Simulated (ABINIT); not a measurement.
**CsI (Pm-3m): G0W0 in ABINIT against the bands in the self-energy**

How does the gap of CsI (Pm-3m) converge in the bands in the self-energy?

Calculated with ABINIT 10.8.3; PBE and many-body steps on it, plane waves.

This is a report of a sequence of runs, with most program output left out.

### 1. The structure

It takes space group Pm-3m (No. 221, cubic). The conventional cell has a = 4.567 Å, b = 4.567 Å, c = 4.567 Å, α = 90.00°, β = 90.00°, γ = 90.00°. Nearest to Cs lie 8 I at 3.95 Å. Nearest to I lie 8 Cs at 3.95 Å. Farther neighbours and most contacts between anions are not listed.

The cell and positions come from the Crystallography Open Database and are kept as given unless a step says otherwise. Spin-orbit coupling is left out unless a step names it.

### 2. Screening, 4×4×4 mesh, 445 bands, screening to 217.7 eV

This step: ABINIT 10.8.3; RPA screening on PBE, plane waves, norm-conserving pseudopotentials.

The RPA dielectric matrix is built and inverted for each q.

run.abi

```
acell 3*1.0 Angstrom
rprim 
  4.566700000000 0.000000000000 0.000000000000
  0.000000000000 4.566700000000 0.000000000000
  0.000000000000 0.000000000000 4.566700000000
ntypat 2
znucl 55 53
natom 2
typat 1 2
xred 
  0.000000000000 0.000000000000 0.000000000000
  0.500000000000 0.500000000000 0.500000000000
pp_dirpath "pseudos"
pseudos "Cs.upf, I.upf"
ecut 31
ngkpt 4 4 4
nshiftk 1
shiftk 0 0 0
kptopt 1
chksymbreak 0
istwfk *1
occopt 1
irdwfk 1
optdriver 3
nband 445
ecuteps 8
inclvkb 2
awtr 1
symchi 1
indata_prefix "in"
outdata_prefix "out"
tmpdata_prefix "tmp"
```

Launch:

```console
OMP_NUM_THREADS=1 mpirun -n 4 abinit run.abi > log
```

Elapsed: 5.4 min, on 4 MPI ranks of Intel Xeon Platinum 8488C (Sapphire Rapids), shared host; peak memory 4.4 GiB; 22 min of CPU time.

This step gave:

- ε∞ with local fields, on this mesh, along the program's q direction: 3.123
- the same without local fields: 3.803
- plasma frequency: 15.22 eV
- plane waves in the screening matrix: 739

Local fields lower ε∞ by 18 %.

### 3. 16 bands

This step: G0W0 on PBE, plane waves, norm-conserving pseudopotentials.

run.abi: that of step 2 with these lines changed.

```diff
@@ -23,8 +23,17 @@
 irdwfk 1
-optdriver 3
-nband 445
+optdriver 4
+nband 16
+gwcalctyp 0
+ecutsigx 31
+symsigma 1
+nkptgw 2
+kptgw 
+  0.5000000000 0.5000000000 0.0000000000
+  0.0000000000 0.0000000000 0.0000000000
+bdgw 
+  6 10
+  6 11
 ecuteps 8
-inclvkb 2
-awtr 1
-symchi 1
+irdscr 1
+ppmodel 1
 indata_prefix "in"
```

The job ended after 16 s (4 MPI ranks; peak memory 2 GiB; 63 s of CPU time).

This step gave:

```
G0W0 gap on the points computed              : 5.282 eV
starting gap on the mesh                     : 3.883 eV
k of the valence top                         : 0.5, 0.5, 0
k of the conduction bottom                   : 0, 0, 0
Z at the valence top                         : 0.824
Z at the conduction bottom                   : 0.866
least direct G0W0 gap on the computed points : 5.382 eV
```

### 4. 21 bands

run.abi: that of step 3 with these lines changed.

```diff
@@ -24,3 +24,3 @@
 optdriver 4
-nband 16
+nband 21
 gwcalctyp 0
```

Run time: 22 s. Hardware: 4 MPI ranks; peak memory 2.1 GiB; 88 s of CPU time.

This step gave:

| Quantity | Value |
| --- | --- |
| G0W0 gap on the points computed | 5.28 eV |
| starting gap on the mesh | 3.883 eV |
| k of the valence top | 0.5, 0.5, 0 |
| k of the conduction bottom | 0, 0, 0 |
| Z at the valence top | 0.818 |
| Z at the conduction bottom | 0.858 |
| least direct G0W0 gap on the computed points | 5.386 eV |

### 5. 47 bands

run.abi: that of step 4 with these lines changed.

```diff
@@ -24,3 +24,3 @@
 optdriver 4
-nband 21
+nband 47
 gwcalctyp 0
```

Run time: 40 s. Hardware: 4 MPI ranks; peak memory 2.3 GiB.

This step gave:

```
G0W0 gap on the points computed              : 5.471 eV
starting gap on the mesh                     : 3.883 eV
k of the valence top                         : 0.5, 0.5, 0
k of the conduction bottom                   : 0, 0, 0
Z at the valence top                         : 0.806
Z at the conduction bottom                   : 0.848
least direct G0W0 gap on the computed points : 5.576 eV
```

### 6. 118 bands

The self-energy is evaluated for the states that the input lists, and the levels follow from it, in one-shot runs by the linearised quasiparticle equation.

run.abi: that of step 5 with these lines changed.

```diff
@@ -24,3 +24,3 @@
 optdriver 4
-nband 47
+nband 118
 gwcalctyp 0
```

It took 94 s on 4 MPI ranks; peak memory 2.8 GiB.

This step gave:

```
G0W0 gap on the points computed              : 5.636 eV
starting gap on the mesh                     : 3.883 eV
k of the valence top                         : 0.5, 0.5, 0
k of the conduction bottom                   : 0, 0, 0
least direct G0W0 gap on the computed points : 5.735 eV
```

The gap on the mesh goes from 3.88 eV to 5.64 eV, a correction of +1.75 eV.

### 7. 264 bands

run.abi: that of step 6 with these lines changed.

```diff
@@ -24,3 +24,3 @@
 optdriver 4
-nband 118
+nband 264
 gwcalctyp 0
```

Run time: 3.4 min. Hardware: 4 MPI ranks; peak memory 4 GiB; 14 min of CPU time.

This step gave:

```
G0W0 gap on the points computed              : 5.696 eV
starting gap on the mesh                     : 3.883 eV
k of the valence top                         : 0.5, 0.5, 0
k of the conduction bottom                   : 0, 0, 0
least direct G0W0 gap on the computed points : 5.795 eV
```

Against the run before, the gap moves by +0.060 eV.

### 8. 445 bands

run.abi: that of step 7 with these lines changed.

```diff
@@ -24,3 +24,3 @@
 optdriver 4
-nband 264
+nband 445
 gwcalctyp 0
```

Run time: 5.7 min. Hardware: 4 MPI ranks; peak memory 5.3 GiB; 23 min of CPU time.

This step gave:

```
G0W0 gap on the points computed              : 5.711 eV
starting gap on the mesh                     : 3.883 eV
k of the valence top                         : 0.5, 0.5, 0
k of the conduction bottom                   : 0, 0, 0
least direct G0W0 gap on the computed points : 5.810 eV
```

Against the run before, the gap moves by +0.015 eV.

### 9. Side by side

Times are wall times on 4 MPI ranks of Intel Xeon Platinum 8488C (Sapphire Rapids), shared host, good to a factor of about two. A run's time includes the screening step that it read.

```tsv
run	mesh	bands	screening cutoff (eV)	DFT gap (eV)	gap on the mesh (eV)	direct (eV)	ε∞ used	time
16 bands	4×4×4	16	217.7	3.883	5.282	5.382	3.12	5.7 min
21 bands	4×4×4	21	217.7	3.883	5.280	5.386	3.12	5.8 min
47 bands	4×4×4	47	217.7	3.883	5.471	5.576	3.12	6.1 min
118 bands	4×4×4	118	217.7	3.883	5.636	5.735	3.12	7 min
264 bands	4×4×4	264	217.7	3.883	5.696	5.795	3.12	8.9 min
445 bands	4×4×4	445	217.7	3.883	5.711	5.810	3.12	11 min
```

### 10. Summary of results

```yaml
16_bands: 5.282 eV
21_bands: 5.280 eV
47_bands: 5.471 eV
118_bands: 5.636 eV
264_bands: 5.696 eV
445_bands: 5.711 eV
known_limits: not at the basis limit; no spin-orbit coupling
```

What this shows: The setting moved: bands in the self-energy. From 16 bands to 445 bands the gap moves by +0.43 eV. The last step still moves it by +0.015 eV. Bands and screening cutoff are coupled, so a series along one setting does not show full convergence. Bands and cutoff are finite, so the gap is not at the basis limit. The miss can reach some tenths of an eV and take either sign; the mesh is an error of its own. In the G0W0 runs levels were corrected at 2 k points alone, so a gap called «on the mesh» is the least over those, and an edge elsewhere would be missed. The many-body steps are scalar-relativistic: spin-orbit coupling is not in them.

[Paths, hosts, dates, memory and timing lines, banners, echoed tables and standing remarks are left out of the program output.]

[Logs are printed without paths, hosts, clocks, repeated set-up lines and the standing remarks that a program may print on its own settings, such as how far it seeks lower states.]

[Runs of the session that timed out or met a known fault of the program may be left out.]

[Hosts, paths, dates, database ids (printed as entryN), source tags and the programs' standing remarks are cut or masked in the printed files.]

[G0W0 gaps are taken among the corrected bands and points alone; a level outside them can change the order at an edge.]

[Where the unnamed code stands beside ABINIT at settings called matched, ABINIT's density can come from a denser mesh and the files from another edition; pairs whose starting gaps differed by over 0.03 eV were left out, so agreement reads better than it is.]
